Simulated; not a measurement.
# Li2HN (R3m): phonons and vibrational spectra

Aim: the phonons of Li2HN (R3m) at a cell relaxed beforehand at this level. After the zone centre comes a 3×3×3 q mesh on a 9×9×9 k mesh.

Calculated with an electronic-structure code; DFT LDA, scalar-relativistic, plane waves, PAW; PAW set soft_1.

## 1. The starting structure

It takes space group R3m (No. 160, trigonal). Conventional cell: a = 3.498 Å, b = 3.498 Å, c = 8.786 Å, α = 90.00°, β = 90.00°, γ = 120.00°. Nearest to Li lie 1 H at 1.70 Å and 3 N at 2.03 Å. Li has 4 N at 2.00 to 2.22 Å and 3 H at 2.02 Å nearest. Nearest to H lie 1 N at 1.03 Å and 4 Li at 1.70 to 2.02 Å. Nearest to N lie 1 H at 1.03 Å and 7 Li at 2.00 to 2.22 Å. Farther neighbours and most contacts between anions are not listed.

## 2. Linear response at the zone centre

The cell comes from relaxations at this level that are not shown. The zone centre comes first: it holds the modes that light can see, as far as symmetry allows. The response to a homogeneous field gives the Born charges and the dielectric tensor, and its change with displacement the Raman tensors.

Input file input.yaml:

```yaml
crystal:
  lattice:
    - [1.7489187373, 1.0097387038, 2.928737337]
    - [-1.7489187373, 1.0097387038, 2.928737337]
    - [0.0, -2.0194774076, 2.928737337]
  atoms:
    - { symbol: Li, position: [0.2836657186, 0.2836657186, 0.2836657186] }
    - { symbol: Li, position: [0.7455720293, 0.7455720293, 0.7455720293] }
    - { symbol: H, position: [0.0904238039, 0.0904238039, 0.0904238039] }
    - { symbol: "N", position: [0.9733374482, 0.9733374482, 0.9733374482] }
kpoints:
  mp_grid: { grid: [9, 9, 9] }
hamiltonian:
  xc: lda
  pseudopotentials: { kind: paw, paw: { folder: soft_1 }, xc_functional: pbe }
scf:
  occupations: { method: fixed }
output:
  eigenvalues: true
phonons:
  method: dfpt
  dielectric: true
  rigid_motions: translations
  raman: true
```

Command:

```bash
$ dft run input.yaml --threads 4 --pin off --max-ram 10240MiB --backend cpu --events-out ev --progress --plain --runs-dir out
```

Numbers of over 12 decimals in the logs are rounded to 6 here.

Output:

```text
Engine: dft, x86_64-unknown-linux-gnu
Pseudopotentials: kind: paw
Pseudopotential: Li, paw, valence charge 3, recommended cutoff 420 eV (normal), soft_1/Li.paw
Pseudopotential: H, paw, valence charge 1, recommended cutoff 420 eV (normal), soft_1/H.paw
Pseudopotential: N, paw, valence charge 5, recommended cutoff 420 eV (normal), soft_1/N.paw
Functional definition: SPW92
  exchange = slater_x
  correlation = pw_c
Crystal: 4 atoms, lattice volume = 31.032 Å³
Basis set: ecut = 420 eV, 609 PW (Γ), exchange–correlation on 48×48×48 points (8 copies of the dense FFT grid, shifted against one another)
Bands: 10, of which v1, the nominal top of the filled ones, is band 6 counted from 1 (5 counted from 0)
Symmetry: 6 space group operations
k-points: 205 of 729 (irreducible under 2 space group operations, time reversal used)
Non-local potential: Li, projectors of the file, l = 0: 3, l = 1: 2, l = 2: 1
Non-local potential: H, projectors of the file, l = 0: 2, l = 1: 1
Non-local potential: N, projectors of the file, l = 0: 2, l = 1: 2, l = 2: 1
PAW form: soft (Blöchl's): semilocal exchange-correlation on the pseudo side does not see the compensation charge
PAW frozen core: N, regenerated for the run's functional, and the local potential with it (the file was generated under x = pbe(κ = 0.804, μ = 0.219515), c = pbe(β = 0.066725))
PAW one-centre angular grid: Li, 110 points (default); XC on 64 Gauss nodes
PAW one-centre angular grid: H, 110 points (default); XC on 64 Gauss nodes
PAW one-centre angular grid: N, 110 points (default); XC on 64 Gauss nodes
Initial density: superposition of atomic densities (chi_scale 0.1, normalization cell, long waves kept (reshape's long-wave potential 0.00 eV rms))
Initial wavefunctions: pseudopotential atomic-orbital guess
Functional: x = slater, c = lda
SCF iter   1: F=—  HF=-795.333309 eV  |F-HF|=—  |Δ(HF+E_count)|=         —  Δρ=7.27e-2  dr2=2.09e0  ethr=3.10e-3  ⟨swp⟩=3.8  Hψ=9856  notcnv=0  defer=403
preconditioner: auto → none  [insulator: Δε(μ)=4.028 eV  Ē_g=13.897 eV  n_scr=8 (ndim 8)  ℏωp=18.9 eV  f_vac=0.000  ε∞_Penn≈2.8]
SCF iter   2: F=—  HF=-794.964286 eV  |F-HF|=—  |Δ(HF+E_count)|=   3.69e-1  Δρ=5.69e-2  dr2=7.13e-1  ethr=3.10e-3  ⟨swp⟩=2.0  Hψ=5200  notcnv=0  defer=130
SCF iter   3: F=—  HF=-794.800851 eV  |F-HF|=—  |Δ(HF+E_count)|=   1.63e-1  Δρ=1.80e-2  dr2=7.44e-2  ethr=3.10e-3  ⟨swp⟩=2.0  Hψ=3308  notcnv=0  defer=377
SCF iter   4: F=—  HF=-794.788083 eV  |F-HF|=—  |Δ(HF+E_count)|=   1.28e-2  Δρ=2.49e-3  dr2=1.56e-3  ethr=6.20e-4  ⟨swp⟩=1.9  Hψ=2478  notcnv=0  defer=366
SCF iter   5: F=—  HF=-794.788033 eV  |F-HF|=—  |Δ(HF+E_count)|=   4.96e-5  Δρ=2.64e-4  dr2=1.11e-5  ethr=1.30e-5  ⟨swp⟩=2.8  Hψ=3171  notcnv=0  defer=410
SCF iter   6: F=—  HF=-794.788038 eV  |F-HF|=—  |Δ(HF+E_count)|=   4.50e-6  Δρ=3.58e-5  dr2=2.74e-7  ethr=9.26e-8  ⟨swp⟩=2.1  Hψ=2538  notcnv=0  defer=22
SCF iter   7: F=—  HF=-794.788038 eV  |F-HF|=—  |Δ(HF+E_count)|=   1.78e-8  Δρ=3.96e-6  dr2=2.24e-9  ethr=2.28e-9  ⟨swp⟩=2.2  Hψ=2604  notcnv=0
SCF iter   8: F=—  HF=-794.788038 eV  |F-HF|=—  |Δ(HF+E_count)|=  4.87e-10  Δρ=7.27e-7  dr2=1.20e-10  ethr=1.00e-12  ⟨swp⟩=7.0  Hψ=10306  notcnv=0
SCF iter   9: F=-794.788038 eV  HF=-794.788038 eV  |F-HF|=5.68e-13  |Δ(HF+E_count)|=  9.89e-12  Δρ=1.03e-7  dr2=1.98e-12  ethr=1.00e-12  ⟨swp⟩=5.1  Hψ=7180  notcnv=0
SCF 1 converged in 9 iterations: F = -794.788038 eV  dr2 = 1.98e-12
  greatest PAW one-centre occupation: 1.000 electrons in one spin orbital (limit 2), on the Li atom at site 0 (counted from 0), in its partial waves of l = 0
NSCF: frozen V_eff on 10 k-points
DFPT response loops at Γ: preconditioner auto → none (the input reference at scf.mixing.eps_inf says where Resta's filter doesn't serve); β = 0.50; Broyden in place of MSR1
── the response to a field inside a basis, on 10×10×10 k-points: an SCF that follows is theirs, and a resumed run solves both again ──
Bands: 7, of which v1, the nominal top of the filled ones, is band 6 counted from 1 (5 counted from 0)
k-points: 110 of 1000 (time reversal used)
Initial density: handed on by an earlier stage of this run
Initial wavefunctions: pseudopotential atomic-orbital guess (no wavefunctions were taken with the density)
Eigensolver: Dense (110 Hₖ)
SCF iter   1: F=—  HF=-794.790452 eV  |F-HF|=—  |Δ(HF+E_count)|=         —  Δρ=4.24e-4  dr2=7.45e-6  ethr=1.00e-1
preconditioner: auto → none  [insulator: Δε(μ)=2.947 eV  Ē_g=9.749 eV  n_scr=8 (ndim 8)  ℏωp=18.9 eV  f_vac=0.000  ε∞_Penn≈4.7]
SCF iter   2: F=—  HF=-794.790454 eV  |F-HF|=—  |Δ(HF+E_count)|=   1.82e-6  Δρ=2.10e-4  dr2=2.64e-6  ethr=6.21e-8
SCF iter   3: F=—  HF=-794.790455 eV  |F-HF|=—  |Δ(HF+E_count)|=   8.33e-7  Δρ=8.92e-5  dr2=1.04e-6  ethr=2.20e-8
SCF iter   4: F=—  HF=-794.790455 eV  |F-HF|=—  |Δ(HF+E_count)|=   1.24e-7  Δρ=6.37e-6  dr2=3.44e-9  ethr=8.70e-9
SCF iter   5: F=-794.790455 eV  HF=-794.790455 eV  |F-HF|=1.46e-11  |Δ(HF+E_count)|=  4.35e-10  Δρ=6.35e-7  dr2=5.28e-11  ethr=2.87e-11
SCF 1 converged in 5 iterations: F = -794.790455 eV  dr2 = 5.28e-11
DFPT response loops at Γ: mixed as the last ones told, above
DFPT response loops at Γ: mixed as the last ones told, above
SCF converged after 9 iterations
Free energy (F): -794.788038 eV
Harris-Foulkes:  -794.788038 eV  (|F-HF|=5.68e-13)
Internal energy: -794.788038 eV  (E = F + TS)
E sigma→0 (E₀):  -794.788038 eV
Fermi energy:    3.066248 eV
--- Per-component energies (eV) ---
  E_band       = -178.447004
  E_kinetic    = 177.462518
  E_local      = -477.360815  (includes V_loc(G=0)·N_el)
  E_nonlocal   = -1.194016
  E_hartree    = 144.287644
  E_xc         = -86.593821
  E_vxc        = -111.151600  (∫ρ·V_xc dr)
  E_paw        = -162.625741  (= ΣΔE_a)
  E_vpaw       = -54.778719  (= ΣTr[D̂ρ^β])
  E_aug_tail   = 0.000324  (compensation charges beyond the density's cutoff)
  E_ewald      = -388.844174
  E_core_change = 0.080044  (= ΣΔE_core)
  E_smearing   = -0.000000  (= −TS)
  E_closure    = -0.000000  (closes the sum)
  Σ components = -794.788038   (vs F -794.788038, Δ=0.00e0)
--- Band table (eV; the first three rows and the last of 205) ---
  k-point 0: bands = ["-40.4500", "-39.9558", "-11.0744", "-0.1737", "3.0662", "3.0662", "5.9593", "10.0921", "11.6347", "11.6347"]
  k-point 1: bands = ["-40.4465", "-39.9579", "-11.0406", "-0.2744", "2.6156", "2.9855", "6.3031", "10.1062", "11.8328", "11.8987"]
  k-point 2: bands = ["-40.4375", "-39.9632", "-10.9517", "-0.5573", "1.7822", "2.7959", "6.9592", "10.2345", "12.0956", "12.1269"]
  k-point 204: bands = ["-40.4267", "-39.9681", "-10.5453", "-3.0209", "2.3396", "2.4686", "8.9229", "11.0530", "12.0233", "12.0258"]
--- Phonons (Γ-DFPT): 8 representative perturbations + reference, on 205 of 729 k-points (Σ response iterations 25) ---
  k mesh reduced under 2 symmetry operations, with k and −k counted as one. Each operation leaves every solved perturbation unchanged. A smaller set is not considered because the run solves the response to a homogeneous field
  ASR residual: 8.472e-5 → 0.000e0 eV/Å²; symmetrization residual: 6.698e-7 eV/Å²
  ASR residual per site (eV/Å²): 8.68e-6 5.62e-6 1.59e-5 8.47e-5
  Γ frequencies (cm⁻¹): -363.59 -363.59 0.00 0.00 0.00 371.64 440.06 440.06 478.58 551.82 551.82 3448.55
  ε∞ (high-frequency dielectric tensor):
        3.518653     0.000000    -0.000000
        0.000000     3.518653    -0.000000
       -0.000000    -0.000000     3.838491
  softest optical mode at Γ: -363.59 cm⁻¹; the repairs (sum rule, projections) moved no ω² at Γ by more than (2.54 cm⁻¹)²
  Born effective charges Z* (e; rows j = field, columns β = displacement):
    site 0:
         0.75068    0.00000   -0.00000
         0.00000    0.75068   -0.00000
        -0.00000    0.00000    1.04115
    site 1:
         0.87136    0.00000   -0.00000
         0.00000    0.87136   -0.00000
        -0.00000    0.00000    1.02622
    site 2:
         0.25171   -0.00000   -0.00000
         0.00000    0.25171    0.00000
        -0.00000    0.00000   -0.34179
    site 3:
        -1.87374   -0.00000    0.00000
        -0.00000   -1.87374    0.00000
         0.00000   -0.00000   -1.72558
  Z* charge neutrality: 7.615e-4 e pre-enforcement
  solved inside a basis spanned on kpoints, on 10×10×10 k-points: ε∞ is read to err by 9.5e-3, Z* by 6.6e-3 e (field_mesh: kpoints solves on kpoints); Z* is corrected for what the basis lacks
  Raman tensors (in the event stream and the table raman_tensors.tsv): an entry may err by 1.7e-2 Å², one of the second-order susceptibility by 2.7e-2 pm/V (basis, points and sum rule); their sum over the sites missed zero by 2.838e-5 Å² ahead of its enforcement
  optical modes at Γ without the LO–TO term, one row a degenerate level:
      ω (cm⁻¹)  modes    IR ((D/Å)²/amu)  static Raman (Å⁴/amu)  depolarisation
       -363.59      2             9.5352                81.7043           0.750
        371.64      1             6.7821                 7.9416           0.003
        440.06      2            12.2969                13.4551           0.750
        478.58      1             6.7190                 8.1367           0.332
        551.82      2             1.4282                22.9721           0.750
       3448.55      1             1.1815               966.9086           0.206
  optical modes at Γ + LO–TO along q̂ = [1.0000, 0.0000, 0.0000]:
      ω (cm⁻¹)  modes    IR ((D/Å)²/amu)  static Raman (Å⁴/amu)  depolarisation
       -363.59      1             4.7676                40.8522           0.750
       -264.24      1             1.9868                46.9017           0.750
        371.64      1             6.7821                 7.9416           0.003
        440.06      1             6.1485                 6.7275           0.750
        478.58      1             6.7190                 8.1367           0.332
        530.25      1             1.2237                 6.2050           0.750
        551.82      1             0.7141                11.4861           0.750
        617.90      1             8.4197                 7.4815           0.750
       3448.55      1             1.1815               966.9086           0.206
  optical modes at Γ + LO–TO along q̂ = [0.0000, 1.0000, 0.0000]:
      ω (cm⁻¹)  modes    IR ((D/Å)²/amu)  static Raman (Å⁴/amu)  depolarisation
       -363.59      1             4.7676                40.8522           0.750
       -264.24      1             1.9868                46.9017           0.750
        371.64      1             6.7821                 7.9416           0.003
        440.06      1             6.1485                 6.7275           0.750
        478.58      1             6.7190                 8.1367           0.332
        530.25      1             1.2237                 6.2050           0.750
        551.82      1             0.7141                11.4861           0.750
        617.90      1             8.4197                 7.4815           0.750
       3448.55      1             1.1815               966.9086           0.206
  optical modes at Γ + LO–TO along q̂ = [0.0000, 0.0000, 1.0000]:
      ω (cm⁻¹)  modes    IR ((D/Å)²/amu)  static Raman (Å⁴/amu)  depolarisation
       -363.59      2             9.5352                81.7043           0.750
        418.92      1             0.4333                 4.0041           0.547
        440.06      2            12.2969                13.4551           0.750
        551.82      2             1.4282                22.9721           0.750
        657.99      1            13.0176                 0.9233           0.111
       3451.68      1             1.2317              1029.5341           0.208
```

Run time: 29 s. Hardware: 4 threads of Intel Xeon Platinum 8375C at 2.90GHz (Ice Lake), shared host; peak memory 0.88 GiB; 1.8 min of CPU time.

This step gave:

| Item | Value |
| --- | --- |
| gap on the k-mesh | 2.893 eV |
| volume per atom | 7.758 Å³ |
| sum-rule residual before enforcement | 8.47e-5 eV/Å² |
| miss of the charge sum rule | 7.62e-4 e |
| estimated error of the dielectric tensor | 0.009454 |
| estimated error of the Born charges | 0.006637 e |
| point group | 3m |
| highest optical mode at the zone centre (no LO-TO term) | 3449 cm⁻¹ |
| lowest optical zone-centre mode | -363.6 cm⁻¹ |
| mean high-frequency dielectric constant | 3.625 |
| largest Born charge (third of the trace) | -1.824 e |
| top of the zone-centre spectrum with the field | 3452 cm⁻¹ |

Without the LO-TO term. Patterns of degenerate modes are one choice out of their space. The modes at Γ (shares of kinetic energy by element, %) (negative means imaginary):

```tsv
mode	frequency (cm⁻¹)	symmetry	Li %	H %	N %
1	-363.6	E	14	73	12
2	-363.6	E	14	73	12
3	0.0	acoustic	48	3	48
4	0.0	acoustic	48	3	48
5	0.0	acoustic	48	3	48
6	371.6	A1	76	2	22
7	440.1	E	50	14	36
8	440.1	E	50	14	36
9	478.6	A1	76	1	23
10	551.8	E	88	9	3
11	551.8	E	88	9	3
12	3448.6	A1	0	94	6
```

Displacements in mode 1 (-363.6 cm⁻¹), the largest set to 1:
```
Li1  0.00 -0.07  0.00
Li2  0.00  0.15  0.00
H3   0.00  1.00  0.00
N4   0.00 -0.11  0.00
```

Displacements in mode 12 (3448.6 cm⁻¹), the largest set to 1:
```
Li1  0.00  0.00 -0.01
Li2  0.00  0.00  0.00
H3   0.00  0.00  1.00
N4   0.00  0.00 -0.07
```

Optical modes at the zone centre, without and with the macroscopic field of the longitudinal modes; each column is sorted by frequency, so a row need not hold one and the same mode. Modes with and without the field, by row:

```tsv
rank among optical modes	no field (cm⁻¹)	q along (1, 0, 0) (cm⁻¹)	q along (0, 0, 1) (cm⁻¹)
1	-363.6	-363.6	-363.6
2	-363.6	-264.2	-363.6
3	371.6	371.6	418.9
4	440.1	440.1	440.1
5	440.1	478.6	440.1
6	478.6	530.2	551.8
7	551.8	551.8	551.8
8	551.8	617.9	658
9	3449	3449	3452
```

Born charge (rows field, columns displacement) (e), principal values of the symmetric part by kind of site:

```tsv
atom	atoms with these values	low	middle	high	mean
Li1	1	0.75	0.75	1.04	0.85
Li2	1	0.87	0.87	1.03	0.92
H3	1	-0.34	0.25	0.25	0.05
N4	1	-1.87	-1.87	-1.73	-1.82
```

In full for H3:

```
 0.25  0.00  0.00
 0.00  0.25  0.00
 0.00  0.00 -0.34
```

High-frequency dielectric tensor:

```
3.52 0.00 0.00
0.00 3.52 0.00
0.00 0.00 3.84
```

Transverse modes; imaginary modes are left out. Lines of the infrared spectrum (strongest = 100):

```tsv
position (cm⁻¹)	label	relative intensity
372	A1	55
440	E	100
479	A1	55
552	E	12
3449	A1	10
```

Activity x (w_L - w)^4 (n + 1)/w, 532 nm, 300 K; imaginary modes are left out; modes without the macroscopic field alone. Lines of the Raman spectrum (strongest = 100):

```tsv
position (cm⁻¹)	label	relative intensity
372	A1	19
440	E	25
479	A1	14
552	E	32
3449	A1	100
```

Static second-order susceptibility (pm/V), twice the coefficient d of second-harmonic generation. Second order susceptibility, by row:

```tsv
field along	xx	yy	zz	yz	xz	xy
x	0	0	0	0	1.41	0.96
y	0.96	-0.96	0	1.41	0	0
z	1.41	1.41	16.42	0	0	0
```

Before it was imposed, the acoustic sum rule was missed by 8.5e-5 eV/Å² and the charge sum rule by 7.6e-4 e. Small misses are needed for a sound result but don't prove that mesh and cutoff are converged. The lowest optical mode is imaginary, 363.6i cm⁻¹, so the energy falls along it.

(Continued in part 2 of 2.)

[Logs are printed without paths, hosts, clocks, repeated set-up lines and the standing remarks that a program may print on its own settings, such as how far it seeks lower states.]

[Hosts, paths, dates, database ids (printed as entryN), source tags and the programs' standing remarks are cut or masked in the printed files.]
